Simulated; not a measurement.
## Optical response of a layer of MoS2

Wanted: the polarisability per area and the absorbance of a MoS2 sheet.

Calculated with an electronic-structure code; DFT, PBE, plane-wave PAW, default files, scalar-relativistic, independent-particle optical response without local fields.

Report form: the programs' logs are mostly left out.

### 1. The starting structure

The cell holds 3 atoms: 1 Mo and 2 S. Cell: a = 3.169 Å, b = 3.169 Å, c = 30.061 Å, α = 90.0°, β = 90.0°, γ = 120.0°. It derives from MoS2. One layer cut from layered MoS2. Vacuum lies along c. The height across the vacuum is the one that the program set for its solve, not the one typed.

Coordinates:

```cif
data_structure
_symmetry_space_group_name_H-M 'P 1'
_symmetry_Int_Tables_number 1
_cell_length_a 3.1690
_cell_length_b 3.1690
_cell_length_c 30.0606
_cell_angle_alpha 90.000
_cell_angle_beta 90.000
_cell_angle_gamma 120.000
_cell_volume 261.44
loop_
_atom_site_label
_atom_site_type_symbol
_atom_site_fract_x
_atom_site_fract_y
_atom_site_fract_z
_atom_site_occupancy
Mo1 Mo 0.00000 0.00000 0.31820 1
S2 S 0.66667 0.33333 0.26613 1
S3 S 0.66667 0.33333 0.37026 1
```

### 2. Relaxation

Spectra hang on bond lengths, so the cell is first brought to its minimum.

This step: DFT, PBE, plane-wave PAW, default files, scalar-relativistic, relaxation.

input.yaml reads:

```yaml
crystal:
  lattice:
    - [3.169, 0.0, 0.0]
    - [-1.5845, 2.7444345, 0.0]
    - [0.0, 0.0, 19.130296]
  atoms:
    - { symbol: Mo, position: [0.0, 0.0, 0.5] }
    - { symbol: S, position: [0.66666667, 0.33333333, 0.41818485] }
    - { symbol: S, position: [0.66666667, 0.33333333, 0.58181515] }
  periodic: [true, true, false]
kpoints:
  mp_grid: { grid: [10, 10, 1] }
scf:
  occupations: { method: fermi_dirac, width: 0.05 }
hamiltonian:
  xc: pbe
  pseudopotentials: { kind: paw }
output:
  forces: true
  stress: true
relax:
  f_tol: 0.02
  max_steps: 50
  cell: {}
```

Run with:

```
$ dft run input.yaml --threads 4 --pin off --max-ram 8192MiB --backend cpu --events-out ev --progress --plain --runs-dir out
```

It took 6.2 s on 4 threads of Arm Neoverse V2, shared host; peak memory 0.49 GiB; 23 s of CPU time.

With the open boundary the program solves in a cell lengthened to 30.1 Å along the normal; volumes below are of that cell.

Relaxation path:

```csv
step,energy less that of the first step (eV),largest force component (eV/Å),volume (Å³)
1,0.0000,0.0516,261.44
2,-0.0019,0.0496,264.80
3,-0.0022,0.0263,264.04
4,-0.0023,0.0003,264.04
5*,-0.0023,0.0003,264.04
```

Relaxation steps marked * repeat the geometry before them on a plane-wave basis chosen anew for their cell, so energy and pressure can jump there.

The run keeps the 12 symmetry operations that it works with, so distortions that break them were not tested.

```csv
cell as run,before,after,change
a (Å),3.169,3.185,+0.5 %
b (Å),3.169,3.185,+0.5 %
```

The relaxed structure:

```
Mo S
1.0
     3.18470    0.00000    0.00000
    -1.59235    2.75803    0.00000
     0.00000    0.00000   30.06059
Mo S
1 2
Direct
  0.00000 0.00000 0.31820
  0.66667 0.33333 0.26621
  0.66667 0.33333 0.37018
```

The relaxation ends with a largest force component of 3.0e-4 eV/Å.

### 3. Ground state and bands

The self-consistent density comes first; it also tells whether there is a gap, which decides the occupations and the need for a Drude term.

This step: DFT, PBE, plane-wave PAW, default files, scalar-relativistic, ground state.

The cell differs from the one that the last finished run ended in (c 30.061 → 18.130 Å).

input.yaml reads:

```yaml
crystal:
  lattice:
    - [3.1847031989, 0.0, 0.0]
    - [-1.5923515995, 2.7580338738, 0.0]
    - [0.0, 0.0, 18.13]
  atoms:
    - { symbol: Mo, position: [0.0, 0.0, 0.5] }
    - { symbol: S, position: [0.6666666667, 0.3333333333, 0.4138068127] }
    - { symbol: S, position: [0.6666666667, 0.3333333333, 0.5861931873] }
kpoints:
  mp_grid: { grid: [10, 10, 1] }
  band_path:
    path:
      - [0.0, 0.0, 0.0]
      - [0.5, 0.0, 0.0]
      - [0.33333333, 0.33333333, 0.0]
      - [0.0, 0.0, 0.0]
    npoints: 20
scf:
  occupations: { method: fermi_dirac, width: 0.05 }
  n_extra_bands: 7
hamiltonian:
  xc: pbe
  pseudopotentials: { kind: paw }
output:
  forces: true
  stress: true
  populations: true
  write_bands: true
  write_density: true
  write_potential: true
  elf: true
  volumetric_format: npy
```

It took 2.8 s on 4 threads; peak memory 0.43 GiB.

Read-outs, printed or worked out from the files:

- free energy: -6762.8161 eV
- Fermi energy: 0.3781 eV
- gap by band count: 1.794 eV
- electrons: 26
- symmetry operations: 12
- gap on the path: 1.656 eV
- least direct gap on the path: 1.675 eV

There is a gap, 1.66 eV on the path, so no carriers' term is needed.

The electronic bands at the labelled points (eV, zero at the Fermi level; v1 is the highest filled band, c1 the lowest empty one):

```csv
point,v4,v3,v2,v1,c1,c2,c3,c4
Γ,-2.64,-2.38,-2.38,-0.88,1.88,1.88,2.13,2.13
halfway,-3.35,-2.66,-2.19,-1.59,1.29,1.48,2.02,2.89
M,-4.03,-2.74,-1.85,-1.50,1.36,1.87,2.98,3.42
halfway,-4.00,-3.22,-2.75,-1.20,1.24,2.15,2.62,3.50
K,-4.42,-3.74,-3.02,-0.90,0.78,2.19,2.65,3.97
halfway,-4.04,-2.84,-1.91,-1.66,1.06,1.59,1.79,3.28
Γ,-2.64,-2.38,-2.38,-0.88,1.88,1.88,2.13,2.13
```

Electrostatic potential energy in the ca plane at fractional y = 0.333, with atoms of S within 0.2 Å of it. With pseudopotentials it is smooth inside the atoms' cores, unlike the true potential.

Values in eV, 5 rows by 16 columns, each cell a mean:
```
  5   5   5   5   5   3 -21  -8  -5 -23   1   5   5   5   5   5
  5   5   5   5   5   2 -31 -15  -9 -32  -3   5   5   5   5   5
  5   5   5   5   5   3 -21  -8  -5 -23   1   5   5   5   5   5
  5   5   5   5   5   5   1  -6  -9   0   4   5   5   5   5   5
  5   5   5   5   5   5   1  -7 -10   1   4   5   5   5   5   5
```
Atoms in or near the plane, at fractional coordinates: S at (0.41, 0.67), S at (0.59, 0.67).

Valence density in the ca plane at fractional y = 0.333, with atoms of S within 0.2 Å of it. It is the smooth field of the valence electrons, not physical close to the nuclei.

Values in units of 1e-1 e/Å³, 5 rows by 16 columns, each cell a mean:
```
0.0 0.0 0.0 0.0 0.0 1.2 8.3 5.8 4.7 8.9 2.2 0.1 0.0 0.0 0.0 0.0
0.0 0.0 0.0 0.0 0.0 2.2 7.9 6.9 5.5 7.9 4.0 0.1 0.0 0.0 0.0 0.0
0.0 0.0 0.0 0.0 0.0 1.3 8.3 5.8 4.7 8.9 2.2 0.1 0.0 0.0 0.0 0.0
0.0 0.0 0.0 0.0 0.0 0.3 2.3 4.2 4.9 2.7 0.5 0.0 0.0 0.0 0.0 0.0
0.0 0.0 0.0 0.0 0.0 0.3 2.1 4.3 5.1 2.5 0.5 0.0 0.0 0.0 0.0 0.0
```
Atoms in or near the plane, at fractional coordinates: S at (0.41, 0.67), S at (0.59, 0.67).

### 4. Spectrum

The spectrum is a sum over vertical transitions between filled and empty bands at the fixed density, so many empty bands are needed.

This step: DFT, PBE, plane-wave PAW, default files, scalar-relativistic, independent-particle optical response without local fields.

input.yaml, the sections that differ from step 3:

```yaml
kpoints:
  mp_grid: { grid: [10, 10, 1] }
scf:
  occupations: { method: fixed }
output:
  optics:
    e_range: [0, 20]
    de: 0.05
    sigma: 0.15
    nscf_kmesh: { grid: [18, 18, 1] }
    bands: { spectra_wanted_up_to: 20 }
# crystal, hamiltonian: as in step 3
```

Wall time 24 s (4 threads); peak memory 1 GiB.

Numbers from this step:

```
static polarisability along x                         : 7.340 Å
onset (0.5 % absorbance, or the direct gap if higher) : 1.675 eV
strongest absorbance peak                             : 2.838 eV
peak absorbance                                       : 27.34 %
least direct gap on the mesh                          : 1.675 eV
bands summed                                          : 67
spectra valid up to                                   : 26.87 eV
program's estimate of the k-sum error in Im epsilon   : 0.05 %
electrons in the f-sum                                : 20.55
```

The absorbance of the free sheet, E ∥ x or y has structure finer than the step of the table below, so its rows give means over 0.5 eV, whole bins alone (the curve runs from 0 to 20 eV). Peaks (eV: height): 2.85: 27.3, 4.35: 18.2, 6.25: 15.4, 10.75: 18.0.

Absorbance of the free sheet, E ∥ x or y against photon energy; means over each step:

```csv
photon energy (eV),"absorbance of the free sheet, E ∥ x or y (%)"
1.0,0
1.5,0.809
2.0,4.52
2.5,13.4
3.0,20.0
3.5,14.8
4.0,15.2
4.5,16.6
5.0,15.3
5.5,12.8
6.0,14.8
6.5,11.3
7.0,8.87
7.5,8.79
8.0,4.90
8.5,4.48
9.0,8.08
9.5,9.25
10.0,11.8
10.5,17.0
11.0,16.1
11.5,12.4
12.0,12.8
12.5,11.0
13.0,10.2
13.5,9.79
14.0,8.96
14.5,7.75
15.0,7.77
15.5,6.53
16.0,5.66
16.5,4.54
17.0,3.74
17.5,3.75
18.0,3.18
18.5,2.58
19.0,1.89
19.5,1.66
```

The Im polarisability per area, E ∥ x or y has structure finer than the step of the table below, so its rows give means over 1 eV, whole bins alone (the curve runs from 0 to 20 eV). Peaks (eV: height): 2.8: 21.6.

Table of Im polarisability per area, E ∥ x or y by photon energy; means over each step:

```csv
photon energy (eV),"Im polarisability per area, E ∥ x or y (Å)"
1,0.0106
2,3.56
3,12.7
4,7.59
5,5.50
6,4.29
7,2.22
8,1.22
9,1.42
10,2.24
11,2.71
12,1.83
13,1.38
14,1.10
15,0.843
16,0.590
17,0.371
18,0.291
19,0.169
```

Table of Re polarisability per area, E ∥ x or y by photon energy:

```csv
photon energy (eV),"Re polarisability per area, E ∥ x or y (Å)"
0.0,7.34
0.5,7.53
1.0,8.24
1.5,10.6
2.0,10.6
2.5,17.3
3.0,-4.50
3.5,1.99
4.0,0.741
4.5,-1.41
5.0,-0.915
5.5,-1.18
6.0,-1.51
6.5,-2.88
7.0,-2.05
7.5,-1.44
8.0,-1.28
8.5,-0.283
9.0,0.176
9.5,0.112
10.0,0.808
10.5,-0.160
11.0,-1.29
11.5,-1.45
12.0,-0.965
12.5,-1.46
13.0,-1.18
13.5,-1.32
14.0,-1.48
14.5,-1.29
15.0,-1.12
15.5,-1.21
16.0,-1.20
16.5,-1.12
17.0,-0.985
17.5,-0.901
18.0,-0.914
18.5,-0.822
19.0,-0.771
19.5,-0.676
20.0,-0.627
```

### 5. Static response with local fields

A static field by perturbation theory: the induced potential is included, and the Born charges come with it.

This step: DFT, PBE, plane-wave PAW, default files, scalar-relativistic, static field response by perturbation theory with local fields.

input.yaml, the sections that differ from step 4:

```yaml
crystal:
  lattice:
    - [3.1847031989, 0.0, 0.0]
    - [-1.5923515995, 2.7580338738, 0.0]
    - [0.0, 0.0, 18.13]
  atoms:
    - { symbol: Mo, position: [0.0, 0.0, 0.5] }
    - { symbol: S, position: [0.6666666667, 0.3333333333, 0.4138068127] }
    - { symbol: S, position: [0.6666666667, 0.3333333333, 0.5861931873] }
  periodic: [true, true, false]
dielectric: {}
# kpoints, scf, hamiltonian: as in step 4
# output: removed
```

Run time: 28 s. Hardware: 4 threads; peak memory 1 GiB; 1.7 min of CPU time.

Read-outs, printed or worked out from the files:

| Item | Value |
| --- | --- |
| static polarisability along x | 6.934 Å |

Polarisability per area with local fields (Å):

```
6.93 0.00 0.00
0.00 6.93 0.00
0.00 0.00 0.41
```

Diagonal elements. Born, by row:

```csv
atom,Z*xx (e),Z*yy (e),Z*zz (e)
Mo1,-0.998,-0.998,-0.07
S2,0.499,0.499,0.035
S3,0.499,0.499,0.035
```

The principal values of the polarisability per area with local fields are 0.41, 6.93 and 6.93 Å.

### 6. What came out

```
gap on the path                                                   : 1.66 eV
least direct gap on the path                                      : 1.68 eV
static polarisability along x                                     : 7.34 Å
onset (0.5 % absorbance, or the direct gap if higher)             : 1.68 eV
strongest absorbance peak                                         : 2.84 eV
peak absorbance                                                   : 27.3 %
static polarisability along x (static response with local fields) : 6.93 Å
```

At this level (PBE, independent particles) the MoS2 sheet has a static in-plane polarisability of 7.34 Å (6.93 Å with local fields) and absorbs 5.1 % of green light at normal incidence. The gap on the path, 1.66 eV, is indirect by a hair: the least direct gap lies 20 meV higher. Lines 0.15 eV wide carry a tail of absorption under the direct gap, past the threshold already at 1.55 eV. In the base run the highest peak of the absorbance is 27.3 % of normally incident light, at 2.84 eV (E ∥ x, up to 20 eV). With local fields and the functional's kernel the static response is 6.93 against 7.34 for independent particles (-6 %). In the base spectrum excitons and phonon-assisted transitions are missing, and so are local fields; PBE gaps are as a rule too small, which pulls the onset down and the polarisability up. In the base run ε includes the program's bounded estimate of what the bands above those summed add. In the base run the cell is 18.1 Å high, and the in-plane polarisability is (ε − 1) times that height over 4π; a run in another cell uses its own height.

[Logs are printed without paths, hosts, clocks, repeated set-up lines and the standing remarks that a program may print on its own settings, such as how far it seeks lower states.]

[Hosts, paths, dates, database ids (printed as entryN), source tags and the programs' standing remarks are cut or masked in the printed files.]
